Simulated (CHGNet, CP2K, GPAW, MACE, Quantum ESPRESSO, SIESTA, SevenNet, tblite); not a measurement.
# Quantum ESPRESSO on generalised stacking fault on (110) of BePd (80 atoms): settings compared

How far do other settings of Quantum ESPRESSO move the forces in generalised stacking fault on (110) of BePd (80 atoms)? One run of the same program serves as the yardstick.

Main program and level: Quantum ESPRESSO 7.5; the method is named at each step.

### Step 1. The structure

The cell holds 80 atoms: 40 Be and 40 Pd. Cell: a = 5.626 Å, b = 7.956 Å, c = 20.002 Å, α = 90.0°, β = 83.9°, γ = 90.0°. It derives from BePd (CsCl-type). CsCl-type BePd (a = 2.813 Å), cell with z along [110], 2 x 2 x 5 periods; the third cell vector is tilted by 0.750 of [001] and lengthened by 0 Å, so the cell holds one fault; displaced by a Gaussian of 0.01 Å. Then every atom was moved at random, 0.03 Å r.m.s. a Cartesian component. The structure's axis is c.

The yardstick, on the same geometry:

| Quantity | Value |
| --- | --- |
| method | Kohn-Sham DFT, PBE, SSSP efficiency 1.3.0 pseudopotentials, plane waves (Quantum ESPRESSO 7.5); sssp-pbe-1.3.0-efficiency, cutoffs 55/440 Ry, Γ point |
| r.m.s. force component | 0.3677 eV/Å |
| longest force | 1.658 eV/Å |
| pressure | 7.469 GPa |
| time | 2.5 min on 4 MPI ranks of Arm Neoverse V1, shared host |
| CPU time | 9.9 min |

### Step 2. PBE, sssp-1.3.0-efficiency, 25/200 Ry

Method: Kohn-Sham DFT, PBE, SSSP efficiency 1.3.0 pseudopotentials, plane waves.

pw.in reads:

```
&control
  calculation = 'scf'
  pseudo_dir = './pseudo'
  outdir = './tmp'
  disk_io = 'none'
  tprnfor = .true.
  tstress = .true.
/
&system
  ibrav = 0
  nat = 80
  ntyp = 2
  ecutwfc = 25
  ecutrho = 200
  nosym = .true.
  occupations = 'smearing'
  smearing = 'fd'
  degauss = 0.003675
/
&electrons
  conv_thr = 4.0e-07
  electron_maxstep = 100
  mixing_beta = 0.2
  mixing_mode = 'local-TF'
  diagonalization = 'david'
/
ATOMIC_SPECIES
Be 9.012 Be.upf
Pd 106.420 Pd.upf
CELL_PARAMETERS angstrom
5.62600 0.00000 0.00000
0.00000 7.95637 0.00000
2.10975 0.00000 19.89091
ATOMIC_POSITIONS crystal
Be 0.61801 0.99881 0.99923
Pd 0.20993 0.99751 0.09857
Be 0.11973 0.00236 0.00127
Pd 0.72255 0.00119 0.10046
Be 0.61152 0.50175 0.99901
Pd 0.21759 0.50048 0.10107
Be 0.11893 0.50121 0.99882
Pd 0.70925 0.50743 0.10219
Be 0.95660 0.25028 0.09935
Pd 0.16978 0.25109 0.19720
Be 0.46044 0.24602 0.10015
Pd 0.67237 0.25844 0.20032
Be 0.93319 0.99733 0.19739
Pd 0.13338 0.00191 0.30077
Be 0.41231 0.00063 0.20115
Pd 0.63435 0.00085 0.29743
Be 0.95150 0.74880 0.10262
Pd 0.18565 0.74877 0.19951
Be 0.45898 0.74904 0.09826
Pd 0.67032 0.74951 0.19781
Be 0.92674 0.50470 0.19889
Pd 0.13665 0.50598 0.29980
Be 0.42057 0.49638 0.20248
Pd 0.63577 0.49878 0.29939
Be 0.89772 0.25202 0.29829
Pd 0.09782 0.25194 0.39874
Be 0.39069 0.25131 0.30078
Pd 0.59795 0.24864 0.39817
Be 0.85613 0.99635 0.39856
Pd 0.06520 0.99599 0.49854
Be 0.34642 0.99762 0.40090
Pd 0.55763 0.99874 0.50037
Be 0.87732 0.74984 0.30060
Pd 0.09147 0.75792 0.40266
Be 0.39316 0.75709 0.30125
Pd 0.60450 0.75008 0.39936
Be 0.85157 0.50225 0.40004
Pd 0.05485 0.49590 0.49859
Be 0.35249 0.49951 0.39778
Pd 0.55882 0.50342 0.49858
Be 0.81430 0.25334 0.49717
Pd 0.02354 0.24494 0.59891
Be 0.31237 0.24933 0.50023
Pd 0.52954 0.24760 0.59848
Be 0.77031 0.00528 0.60242
Pd 0.99132 0.00207 0.69829
Be 0.27838 0.00051 0.59989
Pd 0.49046 0.99997 0.69945
Be 0.80547 0.74658 0.49866
Pd 0.02400 0.75095 0.60022
Be 0.31633 0.74560 0.50145
Pd 0.51565 0.75206 0.60078
Be 0.77599 0.49950 0.59925
Pd 0.98901 0.50137 0.69898
Be 0.27561 0.49623 0.59959
Pd 0.49045 0.49926 0.70224
[... 20 atom lines left out ...]
Be 0.66666 0.75433 0.89951
Pd 0.88096 0.74413 0.00125
Be 0.16226 0.75629 0.90068
Pd 0.37437 0.74524 0.00034
K_POINTS gamma
```

Launch:

```sh
OMP_NUM_THREADS=1 mpirun -np 2 pw.x -in pw.in > output.txt
```

Output:

```text
Program PWSCF
     gamma-point specific algorithms are used
     Parallelization info
     sticks:   dense  smooth     PW     G-vecs:    dense   smooth      PW
     Min        1269     633    157               143481    50699    6335
     Max        1272     634    158               143496    50708    6342
     Sum        2541    1267    315               286977   101407   12677
     bravais-lattice index     =            0
     lattice parameter (alat)  =      10.6316  a.u.
     unit-cell volume          =    6008.4984 (a.u.)^3
     number of atoms/cell      =           80
     number of atomic types    =            2
     number of electrons       =       880.00
     number of Kohn-Sham states=          528
     kinetic-energy cutoff     =      25.0000  Ry
     charge density cutoff     =     200.0000  Ry
     scf convergence threshold =      4.0E-07
     mixing beta               =       0.2000
     number of iterations used =            8  local-TF  mixing
     Exchange-correlation= PBE
                           (   1   4   3   4   0   0   0)
     crystal axes: (cart. coord. in units of alat)
               a(1) = (   1.000000   0.000000   0.000000 )
               a(2) = (   0.000000   1.414214   0.000000 )
               a(3) = (   0.375000   0.000000   3.535533 )
     reciprocal axes: (cart. coord. in units 2 pi/alat)
               b(1) = (  1.000000  0.000000 -0.106066 )
               b(2) = (  0.000000  0.707106  0.000000 )
               b(3) = (  0.000000  0.000000  0.282843 )
     PseudoPot. # 1 for Be:
     Pseudo is Ultrasoft, Zval =  4.0
     PseudoPot. # 2 for Pd:
     Pseudo is Norm-conserving, Zval = 18.0
     atomic species   valence    mass     pseudopotential
     Be                4.00     9.01200     Be( 1.00)
     Pd               18.00   106.42000     Pd( 1.00)
     No symmetry found
   Cartesian axes
     number of k points=     1  Fermi-Dirac smearing, width (Ry)=  0.0037
                       cart. coord. in units 2pi/alat
        k(    1) = (   0.0000000   0.0000000   0.0000000), wk =   2.0000000
     Dense  grid:   143489 G-vectors     FFT dimensions: (  48,  72, 180)
     Smooth grid:    50704 G-vectors     FFT dimensions: (  36,  48, 125)
     Initial potential from superposition of free atoms
     starting charge     879.9797, renormalised to     880.0000
     Starting wfcs are  600 randomized atomic wfcs
     Self-consistent Calculation
     iteration #  1     ecut=    25.00 Ry     beta= 0.20
     Threshold (ethr) on eigenvalues was too large:
     Diagonalizing with lowered threshold
     total energy              =  -11229.02383369 Ry
     estimated scf accuracy    <       6.93136236 Ry
     iteration #  2     ecut=    25.00 Ry     beta= 0.20
     total energy              =  -11227.04921161 Ry
     estimated scf accuracy    <       4.29596872 Ry
     iteration #  3     ecut=    25.00 Ry     beta= 0.20
     total energy              =  -11227.80533671 Ry
     estimated scf accuracy    <       0.28110611 Ry
     iteration #  4     ecut=    25.00 Ry     beta= 0.20
     total energy              =  -11227.73126122 Ry
     estimated scf accuracy    <       0.16954244 Ry
     iteration #  5     ecut=    25.00 Ry     beta= 0.20
     total energy              =  -11227.74248318 Ry
     estimated scf accuracy    <       0.06678448 Ry
     iteration #  6     ecut=    25.00 Ry     beta= 0.20
     total energy              =  -11227.74721380 Ry
     estimated scf accuracy    <       0.01044420 Ry
     iteration #  7     ecut=    25.00 Ry     beta= 0.20
     total energy              =  -11227.74754453 Ry
     estimated scf accuracy    <       0.00074935 Ry
     iteration #  8     ecut=    25.00 Ry     beta= 0.20
     total energy              =  -11227.74751400 Ry
     estimated scf accuracy    <       0.00069085 Ry
     iteration #  9     ecut=    25.00 Ry     beta= 0.20
     total energy              =  -11227.74749424 Ry
     estimated scf accuracy    <       0.00091629 Ry
     iteration # 10     ecut=    25.00 Ry     beta= 0.20
     total energy              =  -11227.74755437 Ry
     estimated scf accuracy    <       0.00006338 Ry
     iteration # 11     ecut=    25.00 Ry     beta= 0.20
     total energy              =  -11227.74757295 Ry
     estimated scf accuracy    <       0.00000518 Ry
     iteration # 12     ecut=    25.00 Ry     beta= 0.20
     total energy              =  -11227.74758472 Ry
     estimated scf accuracy    <       0.00000132 Ry
     iteration # 13     ecut=    25.00 Ry     beta= 0.20
     End of self-consistent calculation
          k = 0.0000 0.0000 0.0000 (  6339 PWs)   bands (ev):
   -83.0178 -83.0098 -82.9966 -82.9512 -82.9401 -82.8850 -82.8760 -82.8527
   -82.8063 -82.7904 -82.7830 -82.7755 -82.7750 -82.7684 -82.7595 -82.7547
   -82.7491 -82.7422 -82.7357 -82.7348 -82.7311 -82.7285 -82.7256 -82.7228
   -82.7215 -82.7174 -82.7150 -82.7098 -82.7055 -82.7046 -82.7002 -82.6940
   -82.6831 -82.6736 -82.6708 -82.6640 -82.6627 -82.6572 -82.6552 -82.6489
   -71.3849 -71.3743 -71.3353 -71.3316 -71.3051 -71.2968 -71.2901 -71.2771
   -71.2603 -71.2507 -71.2461 -71.2426 -71.2383 -71.2369 -71.2305 -71.2298
   -71.2288 -71.2263 -71.2240 -71.2209 -71.2157 -71.2134 -71.2090 -71.2053
   -71.2015 -71.1992 -71.1963 -71.1944 -71.1894 -71.1893 -71.1869 -71.1794
   -71.1788 -71.1749 -71.1673 -71.1605 -71.1566 -71.1434 -71.1427 -71.1258
   -36.2499 -36.2400 -36.1829 -36.1753 -36.1632 -36.1432 -36.1388 -36.1309
   -36.1172 -36.1130 -36.1077 -36.1068 -36.1045 -36.0894 -36.0848 -36.0831
[...]
22.9439  22.9608  22.9745  23.0085  23.0704  23.0880  23.1064  23.1281
    23.1697  23.2542  23.2732  23.3255  23.3888  23.3941  23.4866  23.5147
    23.5218  23.5384  23.9018  23.9885  23.9968  24.0130  24.0470  24.1134
    24.1325  24.1722  24.3101  24.3709  24.3942  24.4495  24.4746  24.5436
    24.5765  24.6123  24.6398  24.6537  24.6897  24.7070  24.7505  24.7964
     the Fermi energy is    17.1518 ev
!    total energy              =  -11227.74760547 Ry
     estimated scf accuracy    <       0.00000006 Ry
     smearing contrib. (-TS)   =      -0.03095924 Ry
     internal energy E=F+TS    =  -11227.71664623 Ry
     The total energy is F=E-TS. E is the sum of the following terms:
     one-electron contribution =   -4309.33002138 Ry
     hartree contribution      =    2390.16196497 Ry
     xc contribution           =   -1187.75546280 Ry
     ewald contribution        =   -8120.79312702 Ry
     convergence has been achieved in  13 iterations
     Forces acting on atoms (cartesian axes, Ry/au):
     atom    1 type  1   force =    -0.01087365   -0.00251622   -0.03500022
     atom    2 type  2   force =     0.00857904    0.00006137    0.02870130
     atom    3 type  1   force =    -0.02874576   -0.00680388   -0.05555519
     atom    4 type  2   force =    -0.04170393    0.01066831    0.00808976
     atom    5 type  1   force =    -0.00007111   -0.00929693   -0.03074804
     atom    6 type  2   force =    -0.02948015   -0.01465486   -0.01161874
     atom    7 type  1   force =    -0.00999648   -0.01066107   -0.03416923
     atom    8 type  2   force =    -0.01168995   -0.02057784   -0.01214520
     atom    9 type  1   force =     0.02004267    0.00401449    0.04315103
     atom   10 type  2   force =     0.01435321   -0.01590482    0.00285202
     atom   11 type  1   force =     0.02207996    0.00709756    0.03598436
     atom   12 type  2   force =    -0.00379843   -0.02820946   -0.00619194
[...]
atom   76 type  2   force =     0.01164832   -0.00092175   -0.00742100
     atom   77 type  1   force =    -0.00741132   -0.00923857   -0.00580446
     atom   78 type  2   force =    -0.00892376    0.01402865   -0.02513429
     atom   79 type  1   force =    -0.00806823   -0.01970583   -0.01537871
     atom   80 type  2   force =     0.01617727    0.01893247   -0.03621849
     Total force =     0.237574     Total SCF correction =     0.001040
     Computing stress (Cartesian axis) and pressure
          total   stress  (Ry/bohr**3)                   (kbar)     P=    -3225.37
  -0.02089490  -0.00000397   0.00011045        -3073.75       -0.58       16.25
  -0.00000397  -0.02261413   0.00001697           -0.58    -3326.65        2.50
   0.00011045   0.00001697  -0.02226777           16.25        2.50    -3275.70
     Message from routine punch:
     Nothing written, as per user request (disk_io='none')
```

Wall time 1.9 min (2 MPI ranks of Arm Neoverse V1, shared host); peak memory 0.82 GiB; 3.7 min of CPU time.

Banners, paths, timers and routine set-up lines are dropped from the logs unmarked, and long logs keep their key lines alone; longer cuts are marked.

Numbers from this run, and their distance from the reference:

```
r.m.s. force component                          : 0.3943 eV/Å
r.m.s. difference of force components           : 115.4 meV/Å
longest difference of force vectors             : 601.6 meV/Å
force difference over r.m.s. force              : 31.38 %
slope of forces against the reference's         : 1.026
correlation of force components                 : 0.9565
pressure                                        : -322.5 GPa
pressure difference                             : -330 GPa
energy less the same-level run's                : 5421 meV/atom
r.m.s. force difference from the same-level run : 115.4 meV/Å
```

This is a coarse setting, run to see what it loses.

Length of the force difference by element (eV/Å):

| element | atoms | mean | most |
| --- | --- | --- | --- |
| Be | 40 | 0.053 | 0.12 |
| Pd | 40 | 0.24 | 0.60 |

A closer look about Be19, which bears the longest force: 15 atoms, nearest first, numbered in the order of the input, with positions taken from that point.

| atom | x | y | z | distance (Å) | bonds | Fx | Fy | Fz (eV/Å) |
| --- | --- | --- | --- | --- | --- | --- | --- | --- |
| Be19 | 0.00 | 0.00 | 0.00 | 0.00 | 13 | 0.70 | 0.23 | 1.50 |
| Pd80 | -0.68 | -0.03 | -1.95 | 2.06 | 13 | 0.42 | 0.49 | -0.93 |
| Pd8 | 1.42 | -1.92 | 0.08 | 2.39 | 13 | -0.30 | -0.53 | -0.31 |
| Pd6 | -1.35 | -1.98 | 0.06 | 2.40 | 13 | -0.76 | -0.38 | -0.30 |
| Pd18 | -1.32 | 0.00 | 2.01 | 2.41 | 14 | -0.86 | 0.08 | 0.20 |
| Pd2 | -1.40 | 1.98 | 0.01 | 2.42 | 13 | 0.22 | 0.00 | 0.74 |
| Pd20 | 1.40 | 0.00 | 1.98 | 2.42 | 14 | 0.45 | 0.69 | 0.37 |
| Pd4 | 1.49 | 2.01 | 0.04 | 2.50 | 13 | -1.07 | 0.27 | 0.21 |
| Be17 | 2.78 | 0.00 | 0.09 | 2.78 | 13 | 0.82 | 0.05 | 1.06 |
| Be17 | -2.85 | 0.00 | 0.09 | 2.85 | 13 | 0.82 | 0.05 | 1.06 |
| Be5 | 0.65 | -1.97 | -1.97 | 2.86 | 13 | 0.00 | -0.24 | -0.79 |
| Be15 | -0.05 | 2.00 | 2.05 | 2.86 | 14 | 0.43 | 0.12 | 0.00 |
| Be1 | 0.69 | 1.99 | -1.97 | 2.88 | 13 | -0.28 | -0.06 | -0.90 |
| Be23 | 0.00 | -2.01 | 2.07 | 2.89 | 14 | 0.11 | 0.17 | 0.02 |
| Pd78 | 2.17 | -0.04 | -1.93 | 2.90 | 13 | -0.23 | 0.36 | -0.65 |

Forces lie 31 % from the reference's, at 0.38 times its CPU time (on 2 against 4 cores).

The difference per atom is largest on Pd (0.24 eV/Å on average, against 0.053 on Be).

Within one program, basis, potentials and functional, energies share a zero. Each run against its twin at the usual cutoff or grid and solver:

| run | twin | Δ energy (meV/atom) | Δ force, r.m.s. (meV/Å) | CPU time over the twin's |
| --- | --- | --- | --- | --- |
| QE PBE, sssp-1.3.0-efficiency, 25/200 Ry | sssp-1.3.0-efficiency, 55/440 Ry | 5421 | 115 | 0.38 (this twin ran on 4 cores) |

### Step 3. What came out

```yaml
force_difference_from_the_reference: QE PBE, sssp-1.3.0-efficiency, 25/200 Ry (coarse), 31 %
its_cpu_time: 3.7 min
```

**Reading.** Runs with settings chosen to be coarse differ by 31 % (QE PBE, sssp-1.3.0-efficiency, 25/200 Ry). One electronic-structure run takes under half the reference's CPU time: QE PBE, sssp-1.3.0-efficiency, 25/200 Ry, at 31 % in 3.7 min against 9.9 min; its pressure misses by -330.0 GPa. In pressure, QE PBE, sssp-1.3.0-efficiency, 25/200 Ry misses by -330.0 GPa, at the same functional; a cutoff this low leaves a large Pulay stress. The reference's pressure holds the uncorrected Pulay stress of its 55 Ry basis, so small pressure differences, and their order, may be the reference's own error. The cell is under 6 Å thick along one periodic direction, so every atom has periodic images of itself close by, which move with it and show among its neighbours and in g(r). The reference's stress is far from hydrostatic: its diagonal is 16.6, 0.5, 5.3 GPa, compression counted positive. The host structure and its lattice constant were typed by rule, without a check against the phase diagram. The reference's pressure of 7.5 GPa says that the cell would expand at this level of theory. The electronic-structure runs sample only Γ, in a cell whose shortest periodic width is 6 Å, which is coarse for a cell with partly filled levels.

[Also dropped from logs without a mark: logging warnings of Python, and SIESTA's first energy breakdown and zero terms.]

[Logs are printed without paths, hosts, clocks, repeated set-up lines and the standing remarks that a program may print on its own settings, such as how far it seeks lower states.]

[Hosts, paths, dates, database ids (printed as entryN), source tags and the programs' standing remarks are cut or masked in the printed files.]
